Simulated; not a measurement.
# The substitutional impurity Br_C in SiC (F-43m) at charge +2, part 2 of 2

Aim: the structure, spin and electronic states of Br_C in SiC (F-43m) with charge +2. The model is a cell of 54 host atoms with 1 C taken out and 1 Br put in.

Plane-wave PAW DFT, r2SCAN; relaxation and single points of a defect supercell at fixed charge in a uniform background.

So far: Starting point; Relaxing the atoms, r2SCAN.

## (3) Single point on the relaxed structure

Level of this step: plane-wave PAW DFT, r2SCAN; single point of a charged defect supercell on the structure relaxed with r2SCAN; PAW set soft_1.

This run also reports how far each state near the gap is spread, and the spin density at the nuclei.

qp2_M1.point/input.yaml reads:

```yaml
crystal:
  checkpoint: "../qp2_M1.relax.run"
  host: checkpoint
total_charge: 2
basis:
  ecutwfc: 500
  xc_grid: 2
hamiltonian:
  xc: r2scan
  pseudopotentials: { kind: paw, paw: { folder: soft_1 } }
kpoints:
  mp_grid: { grid: [2, 2, 2], shift: [0.5, 0.5, 0.5] }
magnetization:
  spin_polarized: true
  initial_magnetization: 1
  spin_locking: { lock_magnetization: hard }
scf:
  occupations: { method: fixed }
  max_iter: 60
output:
  forces: true
  eigenvalues: true
  charged_corrections:
    epsilon: 7.06
    static_epsilon: 10.43
    defect_position: [0.416667, 0.416667, 0.416667]
  eigenstates: { localisation: true }
  populations: true
  efg: {}
checkpoint:
  read: "../qp2_M1.relax.run"
  write: "../qp2_M1.point.run"
  compress: false
  write_wavefunctions: false
  write_every: 100000
```

On the command line:

```sh
> dft run input.yaml --threads 4 --pin off --max-ram 7536MiB --backend cpu --events-out ev --progress --plain --runs-dir out
```

Numbers of over 12 decimals in the logs are rounded to 6 here.

Log:

```text
[...]
Warning: at least one further symmetry operation maps every atom of the structure, as the run holds it, onto an atom to within 2.17e-5 (fractional), and is not used: no operation is sought that the atoms, as the run holds them, miss by more than 2.00e-5, [...]
[...]
crystal.checkpoint: the structure is that of <dir>, a `relax` run, at its step 10: its result, under r2scan at a charge of 2 e; 54 atoms read, 0 with a starting moment; crystal.structure_sha256 for this input is
[...]
Crystal: 54 atoms, lattice volume = 558.142 Å³
Basis set: ecut = 500 eV, 14163 PW (Γ), exchange–correlation on 144×144×144 points (8 copies of the dense FFT grid, shifted against one another)
Bands: 163, of which v1, the nominal top of the filled ones, is band 109 counted from 1 (108 counted from 0)
Symmetry: 1 space group operations
[...]
k-points: 4 of 8 (time reversal used)
[...]
Stability of the state it starts from, as read at its close in the collinear treatment: not read, because the mixer in use, unlike msr1, does not test its closes by its own steps (another_mixer); its run was given moments
Starting moments: Σ|m| = 1 μB on 54 of 54 sites; this step starts from the density that it was given
[...]
SCF iter   1: F=—  HF=-26623.137687 eV  |F-HF|=—  |Δ(HF+E_count)|=         —  Δρ=8.22e-7 (↑8.22e-7 ↓8.05e-7)  dr2=1.34e-8  dr2_τ=4.35e-11  dr2_m=1.74e-11  M=1.000 μB ∫|m|=1.099 μB  β_m=1.20  ethr=1.96e-11  ⟨swp⟩=3.5  Hψ=3064  notcnv=0
[...]
SCF iter   2: F=-26623.137687 eV  HF=-26623.137687 eV  |F-HF|=2.99e-9  |Δ(HF+E_count)|=   2.56e-9  Δρ=6.37e-7 (↑6.37e-7 ↓6.16e-7)  dr2=7.84e-9  dr2_τ=2.52e-11  dr2_m=4.14e-12  M=1.000 μB ∫|m|=1.099 μB  ethr=6.18e-12  ⟨swp⟩=2.1  Hψ=2205  notcnv=0
SCF 1 converged in 2 iterations: F = -26623.137687 eV  dr2 = 7.84e-9
[...]
this state was not tested for a lower state beside it, because the mixer in use, unlike msr1, does not test its closes by its own steps (another_mixer; see scf.mixing.algorithm and scf.lower_state_search)
SCF converged after 2 iterations
Magnetization: 1.0000 μB (109.0000 up, 108.0000 down)
Absolute magnetization: 1.1028 μB (∫|ρ↑−ρ↓|, with the PAW one-centre terms)
[...]
Per-site moments (μB) at R_I (Å): [(0.00217523, 0.776557), (0.00716853, 0.777586), (0.00482189, 0.774843), [... 51 left out ...]
Free energy (F): -26623.137687 eV
[...]
Internal energy: -26623.137687 eV  (E = F + TS)
E sigma→0 (E₀):  -26623.137687 eV
Fermi energy:    11.463706 (↑ 11.463706, ↓ 9.502194) eV
[...]
--- Forces (eV/Å), atoms counted from 1 ---
  atom   1  Si    -0.00043505     0.00005651     0.00009294
  atom   2  C      0.00055663     0.00008770     0.00016511
  [... 13 atoms left out ...]
  atom  16  C      0.00125938     0.00052312    -0.00115027
  [... 10 atoms left out ...]
  atom  27  Si     0.00157158     0.00361466     0.00404393
  atom  28  Br    -0.00230338    -0.00067256    -0.00075036
  atom  29  Si    -0.00108701     0.00173689    -0.00327144
  atom  30  C      0.00110075     0.00010442     0.00197910
  [... 1 atom left out ...]
  atom  32  C      0.00068661     0.00167991    -0.00100902
  atom  33  Si    -0.00094953    -0.00323893     0.00210905
  atom  34  C      0.00143792     0.00190778     0.00015952
  [... 10 atoms left out ...]
  atom  45  Si    -0.00135189    -0.00194741    -0.00197962
  atom  46  C      0.00107456     0.00134067     0.00137792
  [... 8 atoms left out ...]
  max |Σ_I F_I| component: 1.65e-3 eV/Å
--- PAW observables at the nuclei: V_zz in 10²¹ V/m², potentials from the cell's mean, atoms counted from 1 ---
  [... 30 lines on atoms farther from the defect left out ...]
  atom  16  C  V_zz =    +0.678514   η = 0.1048   by run symmetry: allowed
            electrostatic potential = -418.832507 V   contact ρ = 865.608175 e/Å³   contact ρ_s (e/Å³): all electrons +0.093885, valence +0.083842
  [... 20 lines on atoms farther from the defect left out ...]
  atom  27  Si V_zz =   +10.904814   η = 0.0005   by run symmetry: allowed
[...]
atom  28  Br V_zz =    +0.425764   η = 0.0807   by run symmetry: allowed
[...]
atom  29  Si V_zz =   +10.739061   η = 0.0129   by run symmetry: allowed
[...]
atom  30  C  V_zz =    +0.681139   η = 0.2416   by run symmetry: allowed
[...]
atom  32  C  V_zz =    +0.678819   η = 0.1054   by run symmetry: allowed
[...]
atom  33  Si V_zz =   +10.740310   η = 0.0130   by run symmetry: allowed
[...]
atom  34  C  V_zz =    +0.680916   η = 0.2419   by run symmetry: allowed
[...]
atom  45  Si V_zz =   +10.730155   η = 0.0129   by run symmetry: allowed
[...]
atom  46  C  V_zz =    +0.682650   η = 0.2406   by run symmetry: allowed
[...]
--- Charged-cell corrections in eV (Makov–Payne, q = +2.000 e, ε = 7.060 of the electrons, 10.430 with the ions) ---
[...]
E_corr1          = +1.430985  (monopole, q²α_M/2εL)
  F Makov-Payne    = n/a  (the rows are of the electrons' constant alone; dft place-levels tells what screens the charge)
[...]
--- Band table (eV; the first three rows and the last of 8) ---
[...]
[... further k-points left out ...]
--- Löwdin populations: 54 sites ---
  site symbol       q [e]    m [muB]
     0     Si      2.9246     0.0111
     1      C      4.9590     0.0140
  [... 13 atoms left out ...]
    15      C      4.9573     0.0008
  [... 10 atoms left out ...]
    26     Si      2.9799     0.0788
    27     Br      6.5865     0.0242
    28     Si      2.9821     0.0841
    29      C      4.9599     0.0080
  [... 1 atom left out ...]
    31      C      4.9573     0.0007
    32     Si      2.9820     0.0840
    33      C      4.9599     0.0080
  [... 10 atoms left out ...]
    44     Si      2.9823     0.0848
    45      C      4.9599     0.0081
  [... 8 atoms left out ...]
  spilling = 0.010786 (of n_electrons = 217.000000)
```

Run time: 29 s. Hardware: 4 threads of Intel Xeon Platinum 8375C at 2.90GHz (Ice Lake), shared host; peak memory 2.8 GiB; 1.8 min of CPU time.

States next to the filling edge at the first k-point, on the run's own zero (eigenstates.tsv). The participation number counts the atoms that a state is spread over, of 54; bands count from 0.

```
spin  band  energy (eV)  occupation  participation  largest share on  share
down   102        8.804        1.00           37.6               C12   0.04
down   103        8.888        1.00           32.3                C2   0.06
down   104        8.981        1.00           41.5               C20   0.04
down   105        8.981        1.00           41.5                C4   0.04
down   106        9.502        1.00           35.7               C20   0.05
down   107        9.502        1.00           35.7               C18   0.05
down   108       11.802        0.00           32.4              Si27   0.07
down   109       12.216        0.00           33.4              Si45   0.09
down   110       12.217        0.00           33.4              Si33   0.08
down   111       12.777        0.00           24.4              Si27   0.13
down   112       13.109        0.00           41.0              Br28   0.05
  up   103        8.869        1.00           32.1                C2   0.06
  up   104        8.972        1.00           41.5               C20   0.04
  up   105        8.972        1.00           41.5                C4   0.04
  up   106        9.492        1.00           35.6               C50   0.05
  up   107        9.492        1.00           35.6               C18   0.05
  up   108       11.464        1.00           30.6              Si27   0.07
  up   109       11.987        0.00           29.8              Si45   0.11
  up   110       11.990        0.00           29.8              Si33   0.09
  up   111       12.467        0.00           21.1              Si27   0.15
  up   112       13.023        0.00           41.2              Br28   0.05
  up   113       13.023        0.00           41.2              Br28   0.05
```

Under r2SCAN at the first k-point of a 2×2×2 shifted mesh, the highest filled state is spin up, spread over 31 of 54 atoms, and the lowest empty one, 0.34 eV above it, is spin down, spread over 32 of 54 atoms.

Löwdin populations of the atoms near the centre, and their excess over far atoms of the same element, which can also hold differences between inequivalent host sites (the log counts sites from 0):

| atom | distance from the centre (Å) | electrons | excess |
| --- | --- | --- | --- |
| Br28 | 0.01 | 6.587 | - |
| Si33 | 2.31 | 2.982 | 0.052 |
| Si29 | 2.31 | 2.982 | 0.052 |
| Si45 | 2.32 | 2.982 | 0.052 |
| Si27 | 2.33 | 2.980 | 0.050 |
| C34 | 3.10 | 4.960 | 0.002 |
| C30 | 3.10 | 4.960 | 0.002 |
| C46 | 3.10 | 4.960 | 0.002 |

The atoms' spheres hold 0.19 of the 1 μB, none over 0.02 μB.

Isotropic hyperfine couplings from the contact spin densities (Fermi contact term with core polarisation, no dipolar part), the largest:

```csv
atom,isotope,distance from the centre (Å),contact spin density (e/Å³),A (MHz)
Br28,79Br,0.01,3.73,620.6
Si27,29Si,2.33,0.270,-35.6
Si45,29Si,2.32,0.225,-29.6
Si29,29Si,2.31,0.223,-29.4
Si33,29Si,2.31,0.223,-29.4
C46,13C,3.10,0.141,23.5
C30,13C,3.10,0.141,23.4
C34,13C,3.10,0.140,23.4
C2,13C,5.33,0.139,23.2
C10,13C,3.11,0.120,20.0
```

From the caveats of place-levels on the r2SCAN run of this state at a 2×2×2 shifted mesh, each cut to its opening words:

- charge +2 (1 μB): it parts from the run at its places by a charge that spreads by about 2 Å along one vector (1.3 Å or more is wide), by its potential at epsilon 7.06, taken for [...]
- charge +2 (1 μB): its alignment with the host at atomic sites is doubtful: the mean over the far sites moves by -0.2017 eV from their farther parts to their nearer, more than [...]
- charge +2 (1 μB): flagged: stability check not made

## (4) Results

```json
{"charge": "+2", "total moment": "1.00 μB, locked in the input", "energy gained in the first finished relaxation of this state as set up": "13.60 eV, from the randomly displaced start", "largest displacement from the ideal sites": "0.44 Å", "neighbours of Br28": "Si 2.32, Si 2.32, Si 2.32, Si 2.32, C 3.10, C 3.10, C 3.10, C 3.10, C 3.10, C 3.10, C 3.10, C 3.10, C 3.10, C 3.11 Å", "move of Br28 off its site": "0.00 Å", "highest filled state at the first k-point": "spin up, spread over 31 of 54 atoms", "lowest empty state at the first k-point": "0.34 eV above it, spin down, spread over 32 of 54 atoms"}
```

**Reading.** At charge +2 the cell relaxes by 13.60 eV from its start (a figure that depends in part on that start) in its first finished relaxation; after the last one (r2SCAN) atoms stand up to 0.44 Å from the ideal sites; at the first k-point the highest filled state is spread over 31 of 54 atoms and the lowest empty one lies 0.34 eV above it. place-levels (r2SCAN) holds charge +2 at 1 μB, and puts (+2/+1) at 1.20 eV above the valence top, with a gap of 1.71 eV. The energy fell by 13.600 eV from the randomly displaced start; against the sites as typed, Si27 ends farthest off, by 0.44 Å, once the mean shift is taken out. Against a neutral run at the same places, place-levels reads the difference in charge as wide (2.02 Å where it is widest against the cell, wide from 1.31 Å); the carrier so read can be that of either run. Under r2SCAN the spin or a carrier reads as spread out; as far as it is, those hyperfine couplings shrink as the cell grows and aren't those of a centre alone. Keep in mind: r2SCAN makes the gap too small and tends to spread out bound carriers.

[Logs are printed without paths, hosts, clocks, repeated set-up lines and the standing remarks that a program may print on its own settings, such as how far it seeks lower states.]

[Hosts, paths, dates, database ids (printed as entryN), source tags and the programs' standing remarks are cut or masked in the printed files.]

[A defect's name tells the site on which it was built; relaxed atoms can leave that site.]

[For some hosts the program warned that the k-mesh of the response run may be too coarse for force constants and the static dielectric constant; such warnings are not shown here.]
